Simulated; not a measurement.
## Cd_Al in Al2O3 (R-3c), charge +1

Wanted: the geometry of Cd_Al at charge +1 in Al2O3 (R-3c), and the states that it brings. We take a cell of 80 host atoms with 1 Al taken out and 1 Cd put in.

Method: plane-wave PAW DFT, PBEsol; relaxation and single points of a defect supercell at fixed charge in a uniform background.

### 1. The structure

The cell holds 80 atoms: 31 Al, 1 Cd and 48 O. Its edges and angles: a = 10.278 Å, b = 10.278 Å, c = 10.278 Å, α = 55.3°, β = 55.3°, γ = 55.3°. It derives from Al2O3 (space group R-3c). Nearest the centre at fractional (0.426, 0.426, 0.426): Cd2 at 0.00 Å, O49 at 1.86 Å, O20 at 1.86 Å, O26 at 1.86 Å, O47 at 1.97 Å, O25 at 1.97 Å, O18 at 1.97 Å, Al1 at 2.66 Å. The cell carries charge +1.

Screening for the image-charge correction: ε∞ = (3.29, 3.29, 3.26), ε0 = (9.66, 9.66, 11.75), from a response run on this crystal (DFPT, PBEsol) at that run's own cell.

The cell's shortest repeat is 9.5 Å.

The run is spin-polarised, with the moment locked to 2 μB.

### 2. Geometry, PBEsol

Each atom starts 0.05 Å or so off its site in a random direction: a symmetric start keeps its symmetry, and would miss off-centre moves and Jahn–Teller distortions. Forces are taken at one point at (¼, ¼, ¼). The cell holds 1 electron fewer than the neutral one, with a uniform background that keeps it neutral on the whole. The moment is locked at 2 μB to get this spin state; other moments, where tried, are runs of their own.

File qp1_M2.relax/input.yaml:

```yaml
crystal:
  lattice:
    - [4.77330533, 2.75586912, 8.67524507]
    - [-4.77330533, 2.75586912, 8.67524507]
    - [0.0, -5.51173823, 8.67524507]
  atoms:
    - { symbol: Al, position: [0.3239766, 0.3239766, 0.3239766] }
    - { symbol: Cd, position: [0.4260234, 0.4260234, 0.4260234] }
    - { symbol: Al, position: [0.0739766, 0.0739766, 0.0739766] }
    - { symbol: Al, position: [0.1760234, 0.1760234, 0.1760234] }
    - { symbol: O, position: [0.22208415, 0.02791585, 0.375] }
    - { symbol: O, position: [0.47208415, 0.125, 0.27791585] }
    - { symbol: O, position: [0.02791585, 0.375, 0.22208415] }
    - { symbol: O, position: [0.375, 0.22208415, 0.02791585] }
    - { symbol: O, position: [0.125, 0.27791585, 0.47208415] }
    - { symbol: O, position: [0.27791585, 0.47208415, 0.125] }
    - { symbol: Al, position: [0.3239766, 0.3239766, 0.8239766] }
    - { symbol: Al, position: [0.4260234, 0.4260234, 0.9260234] }
    - { symbol: Al, position: [0.0739766, 0.0739766, 0.5739766] }
    - { symbol: Al, position: [0.1760234, 0.1760234, 0.6760234] }
    - { symbol: O, position: [0.22208415, 0.02791585, 0.875] }
    - { symbol: O, position: [0.47208415, 0.125, 0.77791585] }
    - { symbol: O, position: [0.02791585, 0.375, 0.72208415] }
    - { symbol: O, position: [0.375, 0.22208415, 0.52791585] }
    - { symbol: O, position: [0.125, 0.27791585, 0.97208415] }
    - { symbol: O, position: [0.27791585, 0.47208415, 0.625] }
    - { symbol: Al, position: [0.3239766, 0.8239766, 0.3239766] }
    - { symbol: Al, position: [0.4260234, 0.9260234, 0.4260234] }
    - { symbol: Al, position: [0.0739766, 0.5739766, 0.0739766] }
    - { symbol: Al, position: [0.1760234, 0.6760234, 0.1760234] }
    - { symbol: O, position: [0.22208415, 0.52791585, 0.375] }
    - { symbol: O, position: [0.47208415, 0.625, 0.27791585] }
    - { symbol: O, position: [0.02791585, 0.875, 0.22208415] }
    - { symbol: O, position: [0.375, 0.72208415, 0.02791585] }
    - { symbol: O, position: [0.125, 0.77791585, 0.47208415] }
    - { symbol: O, position: [0.27791585, 0.97208415, 0.125] }
    - { symbol: Al, position: [0.3239766, 0.8239766, 0.8239766] }
    - { symbol: Al, position: [0.4260234, 0.9260234, 0.9260234] }
    - { symbol: Al, position: [0.0739766, 0.5739766, 0.5739766] }
    - { symbol: Al, position: [0.1760234, 0.6760234, 0.6760234] }
    - { symbol: O, position: [0.22208415, 0.52791585, 0.875] }
    - { symbol: O, position: [0.47208415, 0.625, 0.77791585] }
    - { symbol: O, position: [0.02791585, 0.875, 0.72208415] }
    - { symbol: O, position: [0.375, 0.72208415, 0.52791585] }
    - { symbol: O, position: [0.125, 0.77791585, 0.97208415] }
    - { symbol: O, position: [0.27791585, 0.97208415, 0.625] }
    - { symbol: Al, position: [0.8239766, 0.3239766, 0.3239766] }
    - { symbol: Al, position: [0.9260234, 0.4260234, 0.4260234] }
    - { symbol: Al, position: [0.5739766, 0.0739766, 0.0739766] }
    - { symbol: Al, position: [0.6760234, 0.1760234, 0.1760234] }
    - { symbol: O, position: [0.72208415, 0.02791585, 0.375] }
    - { symbol: O, position: [0.97208415, 0.125, 0.27791585] }
    - { symbol: O, position: [0.52791585, 0.375, 0.22208415] }
    - { symbol: O, position: [0.875, 0.22208415, 0.02791585] }
    - { symbol: O, position: [0.625, 0.27791585, 0.47208415] }
    - { symbol: O, position: [0.77791585, 0.47208415, 0.125] }
    - { symbol: Al, position: [0.8239766, 0.3239766, 0.8239766] }
    - { symbol: Al, position: [0.9260234, 0.4260234, 0.9260234] }
    - { symbol: Al, position: [0.5739766, 0.0739766, 0.5739766] }
    - { symbol: Al, position: [0.6760234, 0.1760234, 0.6760234] }
    - { symbol: O, position: [0.72208415, 0.02791585, 0.875] }
    - { symbol: O, position: [0.97208415, 0.125, 0.77791585] }
    - { symbol: O, position: [0.52791585, 0.375, 0.72208415] }
    - { symbol: O, position: [0.875, 0.22208415, 0.52791585] }
    - { symbol: O, position: [0.625, 0.27791585, 0.97208415] }
    - { symbol: O, position: [0.77791585, 0.47208415, 0.625] }
    - { symbol: Al, position: [0.8239766, 0.8239766, 0.3239766] }
    - { symbol: Al, position: [0.9260234, 0.9260234, 0.4260234] }
    - { symbol: Al, position: [0.5739766, 0.5739766, 0.0739766] }
    - { symbol: Al, position: [0.6760234, 0.6760234, 0.1760234] }
    - { symbol: O, position: [0.72208415, 0.52791585, 0.375] }
    - { symbol: O, position: [0.97208415, 0.625, 0.27791585] }
    - { symbol: O, position: [0.52791585, 0.875, 0.22208415] }
    - { symbol: O, position: [0.875, 0.72208415, 0.02791585] }
    - { symbol: O, position: [0.625, 0.77791585, 0.47208415] }
    - { symbol: O, position: [0.77791585, 0.97208415, 0.125] }
    - { symbol: Al, position: [0.8239766, 0.8239766, 0.8239766] }
    - { symbol: Al, position: [0.9260234, 0.9260234, 0.9260234] }
    - { symbol: Al, position: [0.5739766, 0.5739766, 0.5739766] }
    - { symbol: Al, position: [0.6760234, 0.6760234, 0.6760234] }
    - { symbol: O, position: [0.72208415, 0.52791585, 0.875] }
    - { symbol: O, position: [0.97208415, 0.625, 0.77791585] }
    - { symbol: O, position: [0.52791585, 0.875, 0.72208415] }
    - { symbol: O, position: [0.875, 0.72208415, 0.52791585] }
    - { symbol: O, position: [0.625, 0.77791585, 0.97208415] }
    - { symbol: O, position: [0.77791585, 0.97208415, 0.625] }
  host:
    repeats: [2, 2, 2]
    atoms:
      - { symbol: Al, position: [0.6479532, 0.6479532, 0.6479532] }
      - { symbol: Al, position: [0.8520468, 0.8520468, 0.8520468] }
      # ... 8 more atoms of the perfect host
total_charge: 1
basis:
  ecutwfc: 420
  xc_grid: 2
hamiltonian:
  xc: pbesol
  pseudopotentials: { kind: paw, paw: { folder: soft_1 }, xc_functional: pbe }
kpoints:
  mp_grid: { grid: [1, 1, 1], shift: [0.25, 0.25, 0.25] }
magnetization:
  spin_polarized: true
  initial_magnetization: 2
  spin_locking: { lock_magnetization: hard }
scf:
  occupations: { method: fixed }
  max_iter: 100
output:
  forces: true
  charged_corrections:
    epsilon: [3.29, 3.29, 3.26]
    static_epsilon: [9.66, 9.66, 11.75]
    defect_position: [0.426023, 0.426023, 0.426023]
relax:
  f_tol: 0.02
  max_steps: 80
  random_displacement: { amplitude: 0.05, seed: 3974 }
checkpoint:
  write: "../qp1_M2.relax.run"
  compress: false
  write_wavefunctions: true
  write_every: 100000
```

Launch:

```console
> dft run input.yaml --threads 4 --pin off --max-ram 7536MiB --backend cpu --events-out ev --progress --plain --runs-dir out
```

Numbers of over 12 decimals in the logs are rounded to 6 here.

Log:

```text
[... repeated set-up lines and file paths are left out, and long positions are rounded to six places ...]
Engine: dft, aarch64-unknown-linux-gnu
Pseudopotentials: kind: paw
Pseudopotential: Al, paw, valence charge 3, recommended cutoff 420 eV (normal), soft_1/Al.paw
Pseudopotential: Cd, paw, valence charge 20, recommended cutoff 420 eV (normal), soft_1/Cd.paw
Pseudopotential: O, paw, valence charge 6, recommended cutoff 420 eV (normal), soft_1/O.paw
Functional definition: PBEsol
  exchange = pbesol_x
  correlation = pbesol_c
Crystal: 80 atoms, lattice volume = 684.717 Å³
Basis set: ecut = 420 eV, 13355 PW (Γ), exchange–correlation on 144×144×144 points (8 copies of the dense FFT grid, shifted against one another)
Bands: 281, of which v1, the nominal top of the filled ones, is band 200 counted from 1 (199 counted from 0)
Symmetry: 1 space group operations
k-points: 1
Non-local potential: Al, projectors of the file, l = 0: 2, l = 1: 2, l = 2: 1
Non-local potential: Cd, projectors of the file, l = 0: 3, l = 1: 2, l = 2: 2, l = 3: 1
Non-local potential: O, projectors of the file, l = 0: 2, l = 1: 2, l = 2: 1
PAW form: soft (Blöchl's): semilocal exchange-correlation on the pseudo side does not see the compensation charge
PAW frozen core: Al, regenerated for the run's functional, and the local potential with it (the file was generated under x = pbe(κ = 0.804, μ = 0.219515), c = pbe(β = 0.066725))
PAW frozen core: Cd, regenerated for the run's functional, and the local potential with it (the file was generated under x = pbe(κ = 0.804, μ = 0.219515), c = pbe(β = 0.066725))
PAW frozen core: O, regenerated for the run's functional, and the local potential with it (the file was generated under x = pbe(κ = 0.804, μ = 0.219515), c = pbe(β = 0.066725))
PAW one-centre angular grid: Al, 110 points (default); XC on 64 Gauss nodes
PAW one-centre angular grid: Cd, 590 points (default); XC on 64 Gauss nodes
PAW one-centre angular grid: O, 110 points (default); XC on 64 Gauss nodes
Initial density: superposition of atomic densities (chi_scale 0.1, normalization cell, long waves kept (reshape's long-wave potential 0.65 eV rms))
Starting moments: Σ|m| = 2 μB on 80 of 80 sites
Initial wavefunctions: pseudopotential atomic-orbital guess
Functional: x = pbesol(κ = 0.804, μ = 0.123457), c = pbesol(β = 0.046)
SCF iter   1: F=—  HF=-51522.720405 eV  |F-HF|=—  |Δ(HF+E_count)|=         —  Δρ=6.39e-2 (↑6.39e-2 ↓6.27e-2)  dr2=1.27e2  dr2_m=2.28e-1  M=2.000 μB ∫|m|=2.017 μB  β_m=0.30  ethr=3.10e-3  ⟨swp⟩=6.0  Hψ=1722  notcnv=0  defer=156
preconditioner: auto → Resta (q_TF=auto, 2.494 Å⁻¹)  ε∞=3.3  [insulator: Δε(μ)=0.083 eV  Ē_g=18.394 eV  n_scr=174 (ndim 8)  ℏωp=28.1 eV  f_vac=0.000  ε∞_Penn≈3.3]
spin=Collinear: Resta preconditioning applied to the charge; magnetization (m = ρ↑ − ρ↓) channel mixes plain (no charge-response kernel on spin).
SCF iter   2: F=—  HF=-51494.912372 eV  |F-HF|=—  |Δ(HF+E_count)|=    2.78e1  Δρ=3.23e-2 (↑3.23e-2 ↓3.12e-2)  dr2=3.30e1  dr2_m=2.05e-1  M=2.000 μB ∫|m|=2.040 μB  β_m=0.43  ethr=3.10e-3  ⟨swp⟩=3.0  Hψ=990  notcnv=0  defer=158
SCF iter   3: F=—  HF=-51487.072888 eV  |F-HF|=—  |Δ(HF+E_count)|=    7.84e0  Δρ=1.98e-2 (↑1.41e-2 ↓1.98e-2)  dr2=3.69e0  dr2_m=4.38e-1  M=2.000 μB ∫|m|=2.143 μB  β_m=0.50  ethr=3.10e-3  ⟨swp⟩=2.5  Hψ=988  notcnv=0  defer=158
SCF iter   4: F=—  HF=-51486.519061 eV  |F-HF|=—  |Δ(HF+E_count)|=   5.54e-1  Δρ=8.56e-3 (↑8.14e-3 ↓8.56e-3)  dr2=8.22e-1  dr2_m=8.91e-2  M=2.000 μB ∫|m|=2.124 μB  β_m=0.63  ethr=9.23e-4  ⟨swp⟩=2.5  Hψ=895  notcnv=0  defer=158
SCF iter   5: F=—  HF=-51486.472284 eV  |F-HF|=—  |Δ(HF+E_count)|=   4.68e-2  Δρ=2.07e-3 (↑1.59e-3 ↓2.07e-3)  dr2=7.28e-2  dr2_m=1.77e-3  M=2.000 μB ∫|m|=2.140 μB  β_m=0.62  ethr=2.05e-4  ⟨swp⟩=2.5  Hψ=981  notcnv=0  defer=158
SCF iter   6: F=—  HF=-51486.469914 eV  |F-HF|=—  |Δ(HF+E_count)|=   2.37e-3  Δρ=1.26e-3 (↑6.62e-4 ↓1.26e-3)  dr2=1.96e-2  dr2_m=1.24e-3  M=2.000 μB ∫|m|=2.142 μB  β_m=0.57  ethr=1.82e-5  ⟨swp⟩=3.0  Hψ=802  notcnv=0  defer=158
SCF iter   7: F=—  HF=-51486.468512 eV  |F-HF|=—  |Δ(HF+E_count)|=   1.40e-3  Δρ=3.72e-4 (↑2.80e-4 ↓3.72e-4)  dr2=1.48e-3  dr2_m=1.67e-4  M=2.000 μB ∫|m|=2.143 μB  β_m=0.72  ethr=4.91e-6  ⟨swp⟩=2.0  Hψ=790  notcnv=0  defer=158
SCF iter   8: F=—  HF=-51486.469989 eV  |F-HF|=—  |Δ(HF+E_count)|=   1.48e-3  Δρ=1.66e-4 (↑1.17e-4 ↓1.66e-4)  dr2=4.37e-4  dr2_m=1.02e-5  M=2.000 μB ∫|m|=2.143 μB  β_m=0.67  ethr=3.70e-7  ⟨swp⟩=2.0  Hψ=964  notcnv=0  defer=158
SCF iter   9: F=—  HF=-51486.470016 eV  |F-HF|=—  |Δ(HF+E_count)|=   2.75e-5  Δρ=3.18e-5 (↑2.81e-5 ↓3.18e-5)  dr2=2.33e-5  dr2_m=5.41e-7  M=2.000 μB ∫|m|=2.143 μB  β_m=0.80  ethr=1.09e-7  ⟨swp⟩=2.0  Hψ=759  notcnv=0  defer=158
SCF iter  10: F=—  HF=-51486.470027 eV  |F-HF|=—  |Δ(HF+E_count)|=   1.09e-5  Δρ=2.97e-5 (↑2.14e-5 ↓2.97e-5)  dr2=1.47e-5  dr2_m=2.76e-7  M=2.000 μB ∫|m|=2.143 μB  β_m=0.67  ethr=2.50e-9  ⟨swp⟩=4.0  Hψ=1395  notcnv=0
SCF iter  11: F=-51486.470024 eV  HF=-51486.470025 eV  |F-HF|=5.25e-7  |Δ(HF+E_count)|=   2.08e-6  Δρ=7.93e-6 (↑5.91e-6 ↓7.93e-6)  dr2=9.56e-7  dr2_m=3.73e-8  M=2.000 μB ∫|m|=2.143 μB  ethr=2.50e-9  ⟨swp⟩=3.5  Hψ=1268  notcnv=0
SCF 1 converged in 11 iterations: F = -51486.470024 eV  dr2 = 9.56e-7
  greatest PAW one-centre occupation: 1.000 electrons in one spin orbital (limit 2), on the Cd atom at site 1 (counted from 0), in its partial waves of l = 0
relax step   1: F+E_penalty+E_count = -51486.47002441 eV  Δ(F+E_penalty+E_count) = +0.000e0 eV  max|allowed force component| = 6.507e0 eV/Å  Δτ_max = 0.0000 Å  (11 SCF iters, dr2 threshold 1.00e-5 eV, accepted)
[... the SCF cycles and remarks between the steps are left out from here to the last step ...]
relax step   2: F+E_penalty+E_count = -51489.62142702 eV  Δ(F+E_penalty+E_count) = -3.151e0 eV  max|allowed force component| = 2.203e0 eV/Å  Δτ_max = 0.1388 Å  (7 SCF iters, dr2 threshold 1.00e-4 eV, accepted)
relax step   3: F+E_penalty+E_count = -51490.71509767 eV  Δ(F+E_penalty+E_count) = -1.094e0 eV  max|allowed force component| = 2.701e-1 eV/Å  Δτ_max = 0.1347 Å  (8 SCF iters, dr2 threshold 1.00e-4 eV, accepted)
relax step   4: F+E_penalty+E_count = -51490.74829865 eV  Δ(F+E_penalty+E_count) = -3.320e-2 eV  max|allowed force component| = 6.102e-2 eV/Å  Δτ_max = 0.0176 Å  (8 SCF iters, dr2 threshold 4.56e-6 eV, accepted)
SCF iter   1: F=—  HF=-51490.749376 eV  |F-HF|=—  |Δ(HF+E_count)|=         —  Δρ=1.52e-4 (↑1.32e-4 ↓1.52e-4)  dr2=6.47e-4  dr2_m=1.54e-5  M=2.000 μB ∫|m|=2.184 μB  β_m=0.30  ethr=2.56e-6  ⟨swp⟩=4.0  Hψ=1068  notcnv=0  defer=158
SCF iter   2: F=—  HF=-51490.749279 eV  |F-HF|=—  |Δ(HF+E_count)|=   9.72e-5  Δρ=1.04e-4 (↑9.42e-5 ↓1.04e-4)  dr2=3.20e-4  dr2_m=7.52e-6  M=2.000 μB ∫|m|=2.184 μB  β_m=0.62  ethr=1.62e-7  ⟨swp⟩=1.0  Hψ=578  notcnv=0  defer=154
SCF iter   3: F=—  HF=-51490.749172 eV  |F-HF|=—  |Δ(HF+E_count)|=   1.06e-4  Δρ=8.29e-5 (↑3.62e-5 ↓8.29e-5)  dr2=9.37e-5  dr2_m=5.28e-6  M=2.000 μB ∫|m|=2.184 μB  β_m=0.51  ethr=7.99e-8  ⟨swp⟩=2.0  Hψ=698  notcnv=0  defer=152
SCF iter   4: F=—  HF=-51490.749671 eV  |F-HF|=—  |Δ(HF+E_count)|=   4.98e-4  Δρ=1.75e-5 (↑1.31e-5 ↓1.75e-5)  dr2=5.16e-6  dr2_m=2.21e-7  M=2.000 μB ∫|m|=2.184 μB  β_m=0.60  ethr=2.34e-8  ⟨swp⟩=2.0  Hψ=683  notcnv=0  defer=150
SCF iter   5: F=—  HF=-51490.749670 eV  |F-HF|=—  |Δ(HF+E_count)|=   8.51e-7  Δρ=6.52e-6 (↑5.54e-6 ↓6.52e-6)  dr2=8.31e-7  dr2_m=1.89e-8  M=2.000 μB ∫|m|=2.184 μB  β_m=0.62  ethr=1.29e-9  ⟨swp⟩=2.5  Hψ=756  notcnv=0  defer=150
iter 6 did not close the SCF: its close was put off for a magnetic moment that had not settled (scf_convergence_deferred on its scf_iter line)
SCF iter   6: F=-51490.749670 eV  HF=-51490.749670 eV  |F-HF|=2.31e-8  |Δ(HF+E_count)|=   1.30e-7  Δρ=2.04e-6 (↑1.68e-6 ↓2.04e-6)  dr2=6.17e-8  dr2_m=1.81e-9  M=2.000 μB ∫|m|=2.184 μB  β_m=0.63  ethr=2.50e-11  ⟨swp⟩=2.0  Hψ=1715  notcnv=0
SCF iter   7: F=-51490.749670 eV  HF=-51490.749670 eV  |F-HF|=3.93e-9  |Δ(HF+E_count)|=  4.22e-10  Δρ=9.00e-7 (↑7.36e-7 ↓9.00e-7)  dr2=1.27e-8  dr2_m=3.20e-10  M=2.000 μB ∫|m|=2.184 μB  ethr=1.54e-11  ⟨swp⟩=1.5  Hψ=1297  notcnv=0
SCF 5 converged in 7 iterations: F = -51490.749670 eV  dr2 = 1.27e-8
relax step   5: F+E_penalty+E_count = -51490.74966961 eV  Δ(F+E_penalty+E_count) = -1.371e-3 eV  max|allowed force component| = 1.464e-2 eV/Å  Δτ_max = 0.0026 Å  (7 SCF iters, accepted)
NSCF: frozen V_eff on 1 k-points
the band table was solved once a step of the walk had ended and its energy, with any forces and stress, was formed, with the checks that follow a solve (2850 applications of the Hamiltonian). They found nothing against the state; [...]
SCF converged after 7 iterations
Stability checked in part: among states of this total moment the steps that led to this state did not find it unstable. No probe was made; neither looks for a lower state of another moment (fixed_total_moment; see scf.lower_state_search)
Magnetization: 2.0000 μB (201.0000 up, 199.0000 down)
Absolute magnetization: 2.1840 μB (∫|ρ↑−ρ↓|, with the PAW one-centre terms)
Spin contamination: 0.0033 ħ² per cell (⟨S²⟩ above its minimum at these occupations)
Per-site moments (μB) at R_I (Å): [(-0.00125012, 0.763449), (0.237141, 0.842958), (-0.000139197, 0.767075), [... 77 left out ...]
Free energy (F): -51490.749670 eV
Harris-Foulkes:  -51490.749670 eV  (|F-HF|=3.93e-9)
Internal energy: -51490.749670 eV  (E = F + TS)
E sigma→0 (E₀):  -51490.749670 eV
Fermi energy:    7.923947 (↑ 7.923947, ↓ 7.762917) eV
--- Per-component energies (eV) ---
  E_band       = 52.133714
  E_kinetic    = 9496.881294
  E_local      = -20027.003340  (includes V_loc(G=0)·N_el)
  E_nonlocal   = 2943.131927
  E_hartree    = 7990.341269
  E_xc         = -4788.933973
  E_vxc        = -5568.744257  (∫ρ·V_xc dr)
  E_paw        = -25748.469764  (= ΣΔE_a)
  E_vpaw       = -2772.853548  (= ΣTr[D̂ρ^β])
  E_aug_tail   = 0.038312  (compensation charges beyond the density's cutoff)
  E_ewald      = -21359.364488
  E_core_change = 2.629092  (= ΣΔE_core)
  E_smearing   = -0.000000  (= −TS)
  E_closure    = -0.000000  (closes the sum)
  E_deformation_potential = 18.782552  (in the stress; not in F)
  Σ components = -51490.749670   (vs F -51490.749670, Δ=0.00e0)
--- Forces (eV/Å), atoms counted from 1 ---
  atom   1  Al    -0.00176595    -0.00063602     0.01315052
  atom   2  Cd     0.00076878    -0.00099782    -0.01463701
  [... 15 atoms left out ...]
  atom  18  O      0.00112674    -0.00180621    -0.00061601
  [... 1 atom left out ...]
  atom  20  O     -0.00304213    -0.00025643    -0.00338801
  [... 4 atoms left out ...]
  atom  25  O     -0.00279342     0.00082408    -0.00205147
  atom  26  O      0.00202272     0.00080467    -0.00379764
  [... 20 atoms left out ...]
  atom  47  O      0.00128957     0.00044563    -0.00202236
  [... 1 atom left out ...]
  atom  49  O      0.00071886     0.00013232     0.00021569
  [... 3 atoms left out ...]
  atom  53  Al     0.00057338    -0.00081950    -0.00000732
  [... 9 atoms left out ...]
  atom  63  Al    -0.00186035     0.00361860     0.00030972
  [... 17 atoms left out ...]
  max |Σ_I F_I| component: 2.63e-5 eV/Å
--- Charged-cell corrections in eV (Makov–Payne, q = +1.000 e, ε = [9.660, 9.660, 11.750]) ---
  F (periodic)     = -51490.749670  (uncorrected; the corrections below are reported, never added to it)
  E_corr1          = +0.228800  (monopole, q²α_M/2ε̄L, of the cell on which ε is isotropic)
  F Makov-Payne    = -51490.520870  (F + E_corr1; no measured alignment; for a localised charge, not one spread in a band: unchecked)
  no potential alignment in this run, which stands beside a crystal: run the host's input off dft write-host-input, and read the two finished runs by dft place-levels (neither reads a slab, a wire or a sheet, whose cell leaves a vacuum)
--- Band table (eV) ---
  k-point 0 ↑: bands = ["-92.7770", "-53.8906", "-53.8905", "-53.8757", [... 273 left out ...] "20.8364", "20.9701", "20.9710", "21.0065"]
  k-point 0 ↓: bands = ["-92.5381", "-53.6537", "-53.6536", "-53.6533", [... 273 left out ...] "20.8546", "20.9804", "20.9870", "21.0208"]
--- Relaxed structure (5 steps of the walk, 5 accepted, 0 SCFs on fresh bases) ---
  F+E_penalty+E_count = -51490.74966961 eV   max|allowed force component| = 1.464e-2 eV/Å
  atoms:
    - { symbol: Al, position: [0.322694, 0.321473, 0.322554] }
    - { symbol: Cd, position: [0.430219, 0.429042, 0.430075] }
    [... 15 atoms left out ...]
    - { symbol: O, position: [0.378143, 0.204947, 0.528841] }
    [... 1 atom left out ...]
    - { symbol: O, position: [0.254713, 0.473624, 0.650066] }
    [... 4 atoms left out ...]
    - { symbol: O, position: [0.206163, 0.527765, 0.378021] }
    - { symbol: O, position: [0.474821, 0.649034, 0.254553] }
    [... 20 atoms left out ...]
    - { symbol: O, position: [0.528987, 0.376946, 0.206014] }
    [... 1 atom left out ...]
    - { symbol: O, position: [0.650182, 0.253474, 0.474690] }
    [... 3 atoms left out ...]
    - { symbol: Al, position: [0.578409, 0.064854, 0.576745] }
    [... 9 atoms left out ...]
    - { symbol: Al, position: [0.576885, 0.577190, 0.065950] }
    [... 17 atoms left out ...]
```

The job ended after 1.8 min (4 threads of Arm Neoverse V1, shared host; peak memory 2.4 GiB; 7 min of CPU time).

Relaxation path:

```csv
step,energy less that of the first step (eV),largest force component (eV/Å)
1,0.0000,6.5066
2,-3.1514,2.2032
3,-4.2451,0.2701
4,-4.2783,0.0610
5,-4.2796,0.0146
```

The atoms that moved most (Å, from the sites as typed, ahead of the random displacement, the mean shift of all atoms taken out):

```csv
atom,dx,dy,dz,length
O26,-0.107,0.205,0.035,0.234
O49,0.231,-0.010,0.034,0.234
O20,-0.124,-0.195,0.034,0.234
O18,0.091,-0.041,-0.108,0.147
O47,-0.010,0.099,-0.108,0.147
O25,-0.081,-0.058,-0.108,0.147
Cd2,0.000,0.000,0.103,0.103
Al21,-0.055,0.014,0.032,0.065
```

The largest force component ends at 0.0146 eV/Å, within the tolerance of 0.02 eV/Å. The energy fell by 4.28 eV, counted from the randomly displaced start.

Neighbours of Cd2 at the end:

```csv
atom,distance (Å)
O49,2.044
O20,2.044
O26,2.044
O25,2.178
O47,2.179
O18,2.179
Al1,2.799
Al63,2.883
Al33,2.883
Al53,2.883
```

[end of part 1 of 2]

[Logs are printed without paths, hosts, clocks, repeated set-up lines and the standing remarks that a program may print on its own settings, such as how far it seeks lower states.]

[Hosts, paths, dates, database ids (printed as entryN), source tags and the programs' standing remarks are cut or masked in the printed files.]

[A defect's name tells the site on which it was built; relaxed atoms can leave that site.]

[For some hosts the program warned that the k-mesh of the response run may be too coarse for force constants and the static dielectric constant; such warnings are not shown here.]
